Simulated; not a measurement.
# CdHOF (model structure) sheet: optical absorption

Aim: how much light one layer of CdHOF (model structure) absorbs, and at which energies. The cell was made here by substitution or stacking, whether or not such a phase is known.

Program: an electronic-structure code. Level of theory: DFT, PBE, plane-wave PAW, default files, scalar-relativistic, independent-particle optical response without local fields. Results are calculated unless marked as measured.

### Step 1. The starting structure

The cell holds 4 atoms: 1 Cd, 1 F, 1 O and 1 H. Its edges and angles: a = 3.232 Å, b = 3.232 Å, c = 29.876 Å, α = 90.0°, β = 90.0°, γ = 60.0°. All Cl replaced by F in a single layer of CdHClO. Vacuum lies along c. The height across the vacuum is the one that the program set for its solve, not the one typed.

### Step 2. Relaxation

The structure was built or cut out here, so it is relaxed before any spectrum is computed.

This step: DFT, PBE, plane-wave PAW, default files, scalar-relativistic, relaxation.

input.yaml

```yaml
crystal:
  lattice:
    - [3.2320758, 0.0, 0.0]
    - [1.6160379, 2.79905975, 0.0]
    - [0.0, 0.0, 19.44460935]
  atoms:
    - { symbol: Cd, position: [0.0, 0.0, 0.49826459] }
    - { symbol: F, position: [0.33333333, 0.33333333, 0.42188363] }
    - { symbol: O, position: [0.66666667, 0.66666667, 0.5359841] }
    - { symbol: H, position: [0.66666667, 0.66666667, 0.57811637] }
  periodic: [true, true, false]
kpoints:
  mp_grid: { grid: [9, 9, 1] }
scf:
  occupations: { method: fermi_dirac, width: 0.05 }
hamiltonian:
  xc: pbe
  pseudopotentials: { kind: paw }
output:
  forces: true
  stress: true
relax:
  f_tol: 0.02
  max_steps: 50
  cell: {}
```

Run with:

```
dft run input.yaml --threads 4 --pin off --max-ram 8192MiB --backend cpu --events-out ev --progress --plain --runs-dir out
```

Numbers of over 12 decimals in the logs are rounded to 6 here.

The program printed:

```text
Warning: crystal.periodic: the lattice vector that does not repeat stood 0.000° off the slab's normal, 19.445 Å along it as the deck builds it. The run solves the slab on a vector along the normal, 29.876 Å long, with every atom where it was (on the deck's vector they left 16.41 Å outside them, and the widest stretch free of ions among them is 1.49 Å). A fractional position that the run reports is one of the run's ce [...]
crystal.periodic: the lattice vector that does not repeat stood 0.000° off the slab's normal, 19.445 Å along it as the deck builds it. The run solves the slab on a vector along the normal, 29.876 Å long, with every atom where it was (on the deck's vector they left 16.41 Å outside them, and the widest stretch free of ions among them is 1.49 Å). A fractional position that the run reports is one of the run's cell, which [...]
Engine: dft, aarch64-unknown-linux-gnu
Pseudopotentials: kind: paw
Pseudopotential: Cd, paw, valence charge 20, recommended cutoff 420 eV (normal), Cd.paw
Pseudopotential: F, paw, valence charge 7, recommended cutoff 420 eV (normal), F.paw
Pseudopotential: O, paw, valence charge 6, recommended cutoff 420 eV (normal), O.paw
Pseudopotential: H, paw, valence charge 1, recommended cutoff 420 eV (normal), H.paw
Functional definition: PBE
  parameter kappa = 0.804
  parameter beta = 0.066725
  exchange = pbe_x(kappa = kappa, mu = beta*pi^2/3)
  correlation = pbe_c(beta = beta)
Crystal: 4 atoms, lattice volume = 270.279 Å³
Basis set: ecut = 420 eV, 5379 PW (Γ), exchange–correlation on 48×48×400 points (8 copies of the dense FFT grid, shifted against one another)
Bands: 21, of which v1, the nominal top of the filled ones, is band 17 counted from 1 (16 counted from 0)
Symmetry: 6 space group operations
Space group: P3m1 (ITA 156), of the structure as read, at distance tolerance 6.5e-5 Å
k-points: 12 of 81 (time reversal used)
Non-local potential: Cd, projectors of the file, l = 0: 3, l = 1: 2, l = 2: 2, l = 3: 1
Non-local potential: F, projectors of the file, l = 0: 2, l = 1: 2, l = 2: 1
Non-local potential: O, projectors of the file, l = 0: 2, l = 1: 2, l = 2: 1
Non-local potential: H, projectors of the file, l = 0: 2, l = 1: 1
PAW form: soft (Blöchl's): semilocal exchange-correlation on the pseudo side does not see the compensation charge
PAW one-centre angular grid: Cd, 590 points (default); XC on 64 Gauss nodes
PAW one-centre angular grid: F, 110 points (default); XC on 64 Gauss nodes
PAW one-centre angular grid: O, 110 points (default); XC on 64 Gauss nodes
PAW one-centre angular grid: H, 110 points (default); XC on 64 Gauss nodes
Initial density: superposition of atomic densities (neutral atoms: chi_scale 0, normalization atom), corrected by the library's trained network
Initial wavefunctions: pseudopotential atomic-orbital guess
Functional: x = pbe(κ = 0.804, μ = 0.219515), c = pbe(β = 0.066725)
SCF iter   1: F=—  HF=-9643.827486 eV  |F-HF|=—  |Δ(HF+E_count)|=         —  Δρ=2.74e-3  dr2=6.35e-2  ethr=1.77e-3  ⟨swp⟩=12.7  Hψ=1967  notcnv=0
preconditioner: auto → Resta (q_TF=auto, 1.931 Å⁻¹)  ε∞=1.9  [insulator: Δε(μ)=0.935 eV  Ē_g=12.479 eV  σ=0.050 eV  W_gap=1.00  n_scr=18 (ndim 8)  ℏωp=11.5 eV  f_vac=0.826  D(μ)=0.00/eV (n_scr^D=0)  ε∞_Penn≈1.9  vacuum switching on, ρ_ref=1.1e-2 e/Å³]
SCF iter   2: F=—  HF=-9643.818806 eV  |F-HF|=—  |Δ(HF+E_count)|=   8.68e-3  Δρ=3.28e-3  dr2=2.75e-2  ethr=1.87e-4  ⟨swp⟩=3.8  Hψ=705  notcnv=0
preconditioner: auto → LDOS  [insulator: Δε(μ)=0.311 eV  Ē_g=12.013 eV  σ=0.050 eV  W_gap=0.87  n_scr=18 (ndim 8)  ℏωp=11.5 eV  f_vac=0.825  D(μ)=0.11/eV (n_scr^D=2)  ε∞_Penn≈1.9  β→1.0]
SCF iter   3: F=—  HF=-9643.814851 eV  |F-HF|=—  |Δ(HF+E_count)|=   3.95e-3  Δρ=5.69e-4  dr2=2.57e-3  ethr=8.10e-5  ⟨swp⟩=3.0  Hψ=475  notcnv=0
SCF iter   4: F=—  HF=-9643.815027 eV  |F-HF|=—  |Δ(HF+E_count)|=   1.77e-4  Δρ=5.94e-4  dr2=8.20e-4  ethr=7.55e-6  ⟨swp⟩=3.3  Hψ=586  notcnv=0
SCF iter   5: F=—  HF=-9643.814856 eV  |F-HF|=—  |Δ(HF+E_count)|=   1.71e-4  Δρ=1.25e-4  dr2=5.37e-5  ethr=2.41e-6  ⟨swp⟩=2.8  Hψ=502  notcnv=0
SCF iter   6: F=—  HF=-9643.814777 eV  |F-HF|=—  |Δ(HF+E_count)|=   7.88e-5  Δρ=3.35e-5  dr2=4.73e-6  ethr=1.58e-7  ⟨swp⟩=3.2  Hψ=550  notcnv=0
SCF iter   7: F=—  HF=-9643.814782 eV  |F-HF|=—  |Δ(HF+E_count)|=   4.96e-6  Δρ=9.78e-6  dr2=9.28e-7  ethr=1.39e-8  ⟨swp⟩=3.0  Hψ=480  notcnv=0
SCF iter   8: F=-9643.814783 eV  HF=-9643.814783 eV  |F-HF|=6.83e-8  |Δ(HF+E_count)|=   7.65e-7  Δρ=4.10e-6  dr2=5.07e-8  ethr=2.94e-10  ⟨swp⟩=5.3  Hψ=1394  notcnv=0
SCF 1 converged in 8 iterations: F = -9643.814783 eV  dr2 = 5.07e-8
  greatest PAW one-centre occupation: 1.000 electrons in one spin orbital (limit 2), on the Cd atom at site 0 (counted from 0), in its partial waves of l = 1
relax step   1: F+E_penalty+E_count = -9643.81478312 eV  Δ(F+E_penalty+E_count) = +0.000e0 eV  max|allowed force component| = 1.261e1 eV/Å  Δτ_max = 0.0000 Å  P = +18.937 N/m  Ω = 270.279 Å³  fix = [c, alpha, beta]  reactions: c +0.000 N/m  (8 SCF iters, dr2 threshold 1.00e-7 eV, accepted)
Crystal: 4 atoms, lattice volume = 280.516 Å³
Basis set: ecut = 420 eV, 5583 PW (Γ), exchange–correlation on 48×48×400 points (8 copies of the dense FFT grid, shifted against one another)
Initial density: handed on by an earlier stage of this run
Initial wavefunctions: those handed on with the density
iter 1 solved again at ethr=2.58e-3 eV; its pass at ethr=3.10e-3 eV (dr2=8.79e-1 eV) is discarded
SCF iter   1: F=—  HF=-9646.116442 eV  |F-HF|=—  |Δ(HF+E_count)|=         —  Δρ=1.64e-2  dr2=8.95e-1  ethr=2.58e-3  ⟨swp⟩=1.3  Hψ=1878  notcnv=0
preconditioner: auto → Resta (q_TF=auto, 1.919 Å⁻¹)  ε∞=2.0  [insulator: Δε(μ)=0.719 eV  Ē_g=11.438 eV  σ=0.050 eV  W_gap=1.00  n_scr=18 (ndim 8)  ℏωp=11.3 eV  f_vac=0.823  D(μ)=0.00/eV (n_scr^D=0)  ε∞_Penn≈2.0  vacuum switching on, ρ_ref=9.5e-3 e/Å³]
SCF iter   2: F=—  HF=-9645.913652 eV  |F-HF|=—  |Δ(HF+E_count)|=   2.03e-1  Δρ=7.99e-3  dr2=1.09e-1  ethr=2.58e-3  ⟨swp⟩=4.0  Hψ=888  notcnv=0
SCF iter   3: F=—  HF=-9645.881897 eV  |F-HF|=—  |Δ(HF+E_count)|=   3.18e-2  Δρ=3.01e-3  dr2=1.77e-2  ethr=3.20e-4  ⟨swp⟩=3.1  Hψ=614  notcnv=0
SCF iter   4: F=—  HF=-9645.880432 eV  |F-HF|=—  |Δ(HF+E_count)|=   1.46e-3  Δρ=1.73e-3  dr2=5.79e-3  ethr=5.20e-5  ⟨swp⟩=3.2  Hψ=480  notcnv=0
SCF iter   5: F=—  HF=-9645.879584 eV  |F-HF|=—  |Δ(HF+E_count)|=   8.48e-4  Δρ=4.28e-4  dr2=6.05e-4  ethr=1.70e-5  ⟨swp⟩=2.6  Hψ=439  notcnv=0
SCF iter   6: F=—  HF=-9645.879550 eV  |F-HF|=—  |Δ(HF+E_count)|=   3.49e-5  Δρ=1.42e-4  dr2=4.71e-5  ethr=1.78e-6  ⟨swp⟩=3.1  Hψ=467  notcnv=0
[...]
[... from here on, the SCF cycles and remarks between the steps are left out ...]
relax step   4: F+E_penalty+E_count = -9646.44980326 eV  Δ(F+E_penalty+E_count) = -4.935e-2 eV  max|allowed force component| = 2.713e-1 eV/Å  Δτ_max = 0.0511 Å  P = +0.698 N/m  Ω = 311.893 Å³  energy of the carried Pulay correction = -2.897e-2 eV  fix = [c, alpha, beta]  reactions: c +0.000 N/m  (7 SCF iters, dr2 threshold 4.00e-7 eV, accepted)
relax step   5: F+E_penalty+E_count = -9646.44770656 eV  Δ(F+E_penalty+E_count) = +2.097e-3 eV  max|allowed force component| = 5.070e-1 eV/Å  Δτ_max = 0.0090 Å  P = -0.180 N/m  Ω = 316.526 Å³  energy of the carried Pulay correction = -3.194e-2 eV  fix = [c, alpha, beta]  reactions: c -0.000 N/m  (6 SCF iters, dr2 threshold 4.00e-7 eV, accepted)
relax step   6: F+E_penalty+E_count = -9646.45114059 eV  Δ(F+E_penalty+E_count) = -3.434e-3 eV  max|allowed force component| = 5.202e-2 eV/Å  Δτ_max = 0.0097 Å  P = +0.052 N/m  Ω = 315.790 Å³  energy of the carried Pulay correction = -3.147e-2 eV  fix = [c, alpha, beta]  reactions: c +0.000 N/m  (6 SCF iters, dr2 threshold 4.00e-7 eV, accepted)
relax step   7: F+E_penalty+E_count = -9646.45108986 eV  Δ(F+E_penalty+E_count) = +5.073e-5 eV  max|allowed force component| = 1.642e-3 eV/Å  Δτ_max = 0.0011 Å  P = +0.001 N/m  Ω = 315.926 Å³  energy of the carried Pulay correction = -3.156e-2 eV  fix = [c, alpha, beta]  reactions: c +0.000 N/m  (4 SCF iters, dr2 threshold 1.69e-7 eV, accepted)
relax step   8: F+E_penalty+E_count = -9646.53245797 eV  Δ(F+E_penalty+E_count) = -8.137e-2 eV  max|allowed force component| = 1.434e-2 eV/Å  Δτ_max = 0.0000 Å  P = +1.322 N/m  Ω = 315.926 Å³  fix = [c, alpha, beta]  reactions: c +0.000 N/m  stress off target by 1.32e0 N/m on what of the cell is left free  SCF on the basis re-selected at this cell (its energy is not comparable with the rows above)  (9 SCF iters)
relax step   9: F+E_penalty+E_count = -9646.54179447 eV  Δ(F+E_penalty+E_count) = -9.336e-3 eV  max|allowed force component| = 4.574e-2 eV/Å  Δτ_max = 0.0278 Å  P = +0.440 N/m  Ω = 323.937 Å³  energy of the carried Pulay correction = -5.280e-3 eV  fix = [c, alpha, beta]  reactions: c +0.000 N/m  (6 SCF iters, dr2 threshold 4.00e-7 eV, accepted)
relax step  10: F+E_penalty+E_count = -9646.54058449 eV  Δ(F+E_penalty+E_count) = +1.210e-3 eV  max|allowed force component| = 1.824e-2 eV/Å  Δτ_max = 0.0214 Å  P = +0.022 N/m  Ω = 328.466 Å³  energy of the carried Pulay correction = -8.747e-3 eV  fix = [c, alpha, beta]  reactions: c +0.000 N/m  (6 SCF iters, dr2 threshold 2.85e-7 eV, accepted)
relax step  11: F+E_penalty+E_count = -9646.54999358 eV  Δ(F+E_penalty+E_count) = -9.409e-3 eV  max|allowed force component| = 1.875e-2 eV/Å  Δτ_max = 0.0000 Å  P = +0.078 N/m  Ω = 328.466 Å³  fix = [c, alpha, beta]  reactions: c +0.000 N/m  stress off target by 7.78e-2 N/m on what of the cell is left free  SCF on the basis re-selected at this cell (its energy is not comparable with the rows above)  (8 SCF iters)
relax step  12: F+E_penalty+E_count = -9646.54967413 eV  Δ(F+E_penalty+E_count) = +3.195e-4 eV  max|allowed force component| = 1.056e-2 eV/Å  Δτ_max = 0.0021 Å  P = -0.017 N/m  Ω = 329.105 Å³  energy of the carried Pulay correction = -3.713e-4 eV  fix = [c, alpha, beta]  reactions: c -0.000 N/m  (6 SCF iters, dr2 threshold 8.91e-9 eV, accepted)
iter 1 solved again at ethr=1.38e-6 eV; its pass at ethr=3.10e-3 eV (dr2=4.70e-4 eV) is discarded
SCF iter   1: F=—  HF=-9646.549710 eV  |F-HF|=—  |Δ(HF+E_count)|=         —  Δρ=1.66e-5  dr2=4.75e-8  ethr=1.38e-6  ⟨swp⟩=4.2  Hψ=2457  notcnv=0
eigensolver tolerance schedule: the retry pair's looser diagonalisation over-reported the residual by 9886.59 of it (diagonalisation noise at an unbounded share of the residual, at the tolerance the schedule requests for it); recorded, not acted on — ethr = c·dr2/N_el stays at c = 1.0e-1
preconditioner: auto → none  [insulator: Δε(μ)=2.752 eV  Ē_g=12.509 eV  σ=0.050 eV  W_gap=1.00  n_scr=16 (ndim 8)  ℏωp=10.4 eV  f_vac=0.828  D(μ)=0.00/eV (n_scr^D=0)  ε∞_Penn≈1.7]
SCF iter   2: F=—  HF=-9646.549899 eV  |F-HF|=—  |Δ(HF+E_count)|=   1.88e-4  Δρ=8.39e-6  dr2=3.61e-8  ethr=1.40e-10  ⟨swp⟩=4.8  Hψ=806  notcnv=0
SCF iter   3: F=—  HF=-9646.549949 eV  |F-HF|=—  |Δ(HF+E_count)|=   5.08e-5  Δρ=5.08e-6  dr2=7.82e-9  ethr=1.06e-10  ⟨swp⟩=2.1  Hψ=385  notcnv=0
SCF iter   4: F=—  HF=-9646.549982 eV  |F-HF|=—  |Δ(HF+E_count)|=   3.31e-5  Δρ=2.50e-6  dr2=3.05e-9  ethr=2.30e-11  ⟨swp⟩=3.1  Hψ=474  notcnv=0
SCF iter   5: F=—  HF=-9646.549997 eV  |F-HF|=—  |Δ(HF+E_count)|=   1.48e-5  Δρ=6.03e-7  dr2=4.27e-10  ethr=8.97e-12  ⟨swp⟩=2.6  Hψ=428  notcnv=0
SCF iter   6: F=—  HF=-9646.549999 eV  |F-HF|=—  |Δ(HF+E_count)|=   2.11e-6  Δρ=2.04e-7  dr2=1.04e-10  ethr=1.26e-12  ⟨swp⟩=2.8  Hψ=405  notcnv=0
SCF iter   7: F=-9646.550000 eV  HF=-9646.550000 eV  |F-HF|=7.64e-8  |Δ(HF+E_count)|=   3.34e-7  Δρ=6.82e-8  dr2=9.31e-12  ethr=1.00e-12  ⟨swp⟩=7.0  Hψ=1549  notcnv=0
SCF 13 converged in 7 iterations: F = -9646.550000 eV  dr2 = 9.31e-12
relax step  13: F+E_penalty+E_count = -9646.54999977 eV  Δ(F+E_penalty+E_count) = -3.256e-4 eV  max|allowed force component| = 1.049e-2 eV/Å  Δτ_max = 0.0000 Å  P = -0.015 N/m  Ω = 329.105 Å³  fix = [c, alpha, beta]  reactions: c -0.000 N/m  stress off target by 1.53e-2 N/m on what of the cell is left free  SCF on the basis re-selected at this cell (its energy is not comparable with the rows above)  (7 SCF iters)
basis re-selected at this cell: Δ(F+E_penalty+E_count) = -3.256e-4 eV, ΔP = +0.002 N/m vs the last step (what re-selecting the basis moved, of the pressure what is left beyond the Pulay correction that the steps carried, after the strain that the cell walked since its last selection, with what the two solves' SCF thresholds leave and, on support functions, any second-order correction that the steps lacked; it is no m [...]
SCF converged after 7 iterations
Free energy (F): -9646.550000 eV
Harris-Foulkes:  -9646.550000 eV  (|F-HF|=7.64e-8)
Internal energy: -9646.550000 eV  (E = F + TS)
E sigma→0 (E₀):  -9646.550000 eV
Fermi energy:    -5.010193 eV
--- Per-component energies (eV) ---
  E_band       = -934.285773
  E_kinetic    = 899.195595
  E_local      = -65963.546198  (includes V_loc(G=0)·N_el)
  E_nonlocal   = 159.844435
  E_hartree    = 32522.280386
  E_xc         = -337.411361
  E_vxc        = -427.026297  (∫ρ·V_xc dr)
  E_paw        = -4445.394728  (= ΣΔE_a)
  E_vpaw       = -647.317660  (= ΣTr[D̂ρ^β])
  E_aug_tail   = 0.003261  (compensation charges beyond the density's cutoff)
  E_ewald      = 27518.478609
  E_smearing   = -0.000000  (= −TS)
  E_closure    = 0.000000  (closes the sum)
  Σ components = -9646.550000   (vs F -9646.550000, Δ=0.00e0)
--- Forces (eV/Å), atoms counted from 1 ---
  atom   1  Cd     0.00000000    -0.00000000    -0.01049025
  atom   2  F      0.00000000     0.00000000     0.00851026
  atom   3  O      0.00000000     0.00000000     0.00043173
  atom   4  H      0.00000000    -0.00000000     0.00155064
  max |Σ_I F_I| component: 2.38e-6 eV/Å
--- 2D stress c σ (N/m, compression-positive) ---
       -0.015302      -0.000000       0.000000
        0.000000      -0.015302      -0.000000
        0.000000      -0.000000      -0.000000
  P = ½ c Tr σ = -0.0153 N/m
--- Relaxed structure (10 steps of the walk, 10 accepted, 3 SCFs on fresh bases) ---
  F+E_penalty+E_count = -9646.54999977 eV   max|allowed force component| = 1.049e-2 eV/Å   (the final SCF, on the basis selected at the relaxed cell)
  cell:  # Å, volume = 329.1051 Å³
    - [3.566502, 1.2376253672510394e-17, 0]
    - [1.783251, 3.088681, 0]
    - [0, 0, 29.875769]
  atoms:
    - { symbol: Cd, position: [-6.576442051708941e-18, 2.949029909160572e-17, 0.313379] }
    - { symbol: F, position: [0.333333, 0.333333, 0.279442] }
    - { symbol: O, position: [0.666667, 0.666667, 0.349385] }
    - { symbol: H, position: [0.666667, 0.666667, 0.381783] }
```

Run time: 19 s. Hardware: 4 threads of Arm Neoverse V2, shared host; peak memory 0.56 GiB; 70 s of CPU time.

With the open boundary the program solves in a cell lengthened to 29.9 Å along the normal; volumes below are of that cell.

Relaxation path:

| step | energy less that of the first step (eV) | largest force component (eV/Å) | volume (Å³) |
| --- | --- | --- | --- |
| 1 | 0.0000 | 12.6103 | 270.28 |
| 2 | -2.0646 | 2.7341 | 280.52 |
| 3 | -2.5857 | 0.5518 | 298.61 |
| 4 | -2.6350 | 0.2713 | 311.89 |
| 5 | -2.6329 | 0.5070 | 316.53 |
| 6 | -2.6364 | 0.0520 | 315.79 |
| 7 | -2.6363 | 0.0016 | 315.93 |
| 8* | -2.7177 | 0.0143 | 315.93 |
| 9 | -2.7270 | 0.0457 | 323.94 |
| 10 | -2.7258 | 0.0182 | 328.47 |
| 11* | -2.7352 | 0.0188 | 328.47 |
| 12 | -2.7349 | 0.0106 | 329.11 |
| 13* | -2.7352 | 0.0105 | 329.11 |

Relaxation steps marked * repeat the geometry before them on a plane-wave basis chosen anew for their cell, so energy and pressure can jump there.

The run keeps the 6 symmetry operations that it works with, so distortions that break them were not tested.

| cell as run | before | after | change |
| --- | --- | --- | --- |
| a (Å) | 3.232 | 3.567 | +10.3 % |
| b (Å) | 3.232 | 3.567 | +10.3 % |

The atoms that moved most (Å, along periodic axes as changes of fractional coordinates times the final cell, across vacuum about the mean position):

| atom | dx | dy | dz | length |
| --- | --- | --- | --- | --- |
| Cd1 | 0.000 | 0.000 | -0.326 | 0.326 |
| H4 | 0.000 | 0.000 | 0.165 | 0.165 |
| F2 | 0.000 | 0.000 | 0.145 | 0.145 |
| O3 | 0.000 | 0.000 | 0.016 | 0.016 |

The relaxation ends with a largest force component of 0.010 eV/Å.

[end of part 1 of 2]

[Logs are printed without paths, hosts, clocks, repeated set-up lines and the standing remarks that a program may print on its own settings, such as how far it seeks lower states.]

[Hosts, paths, dates, database ids (printed as entryN), source tags and the programs' standing remarks are cut or masked in the printed files.]
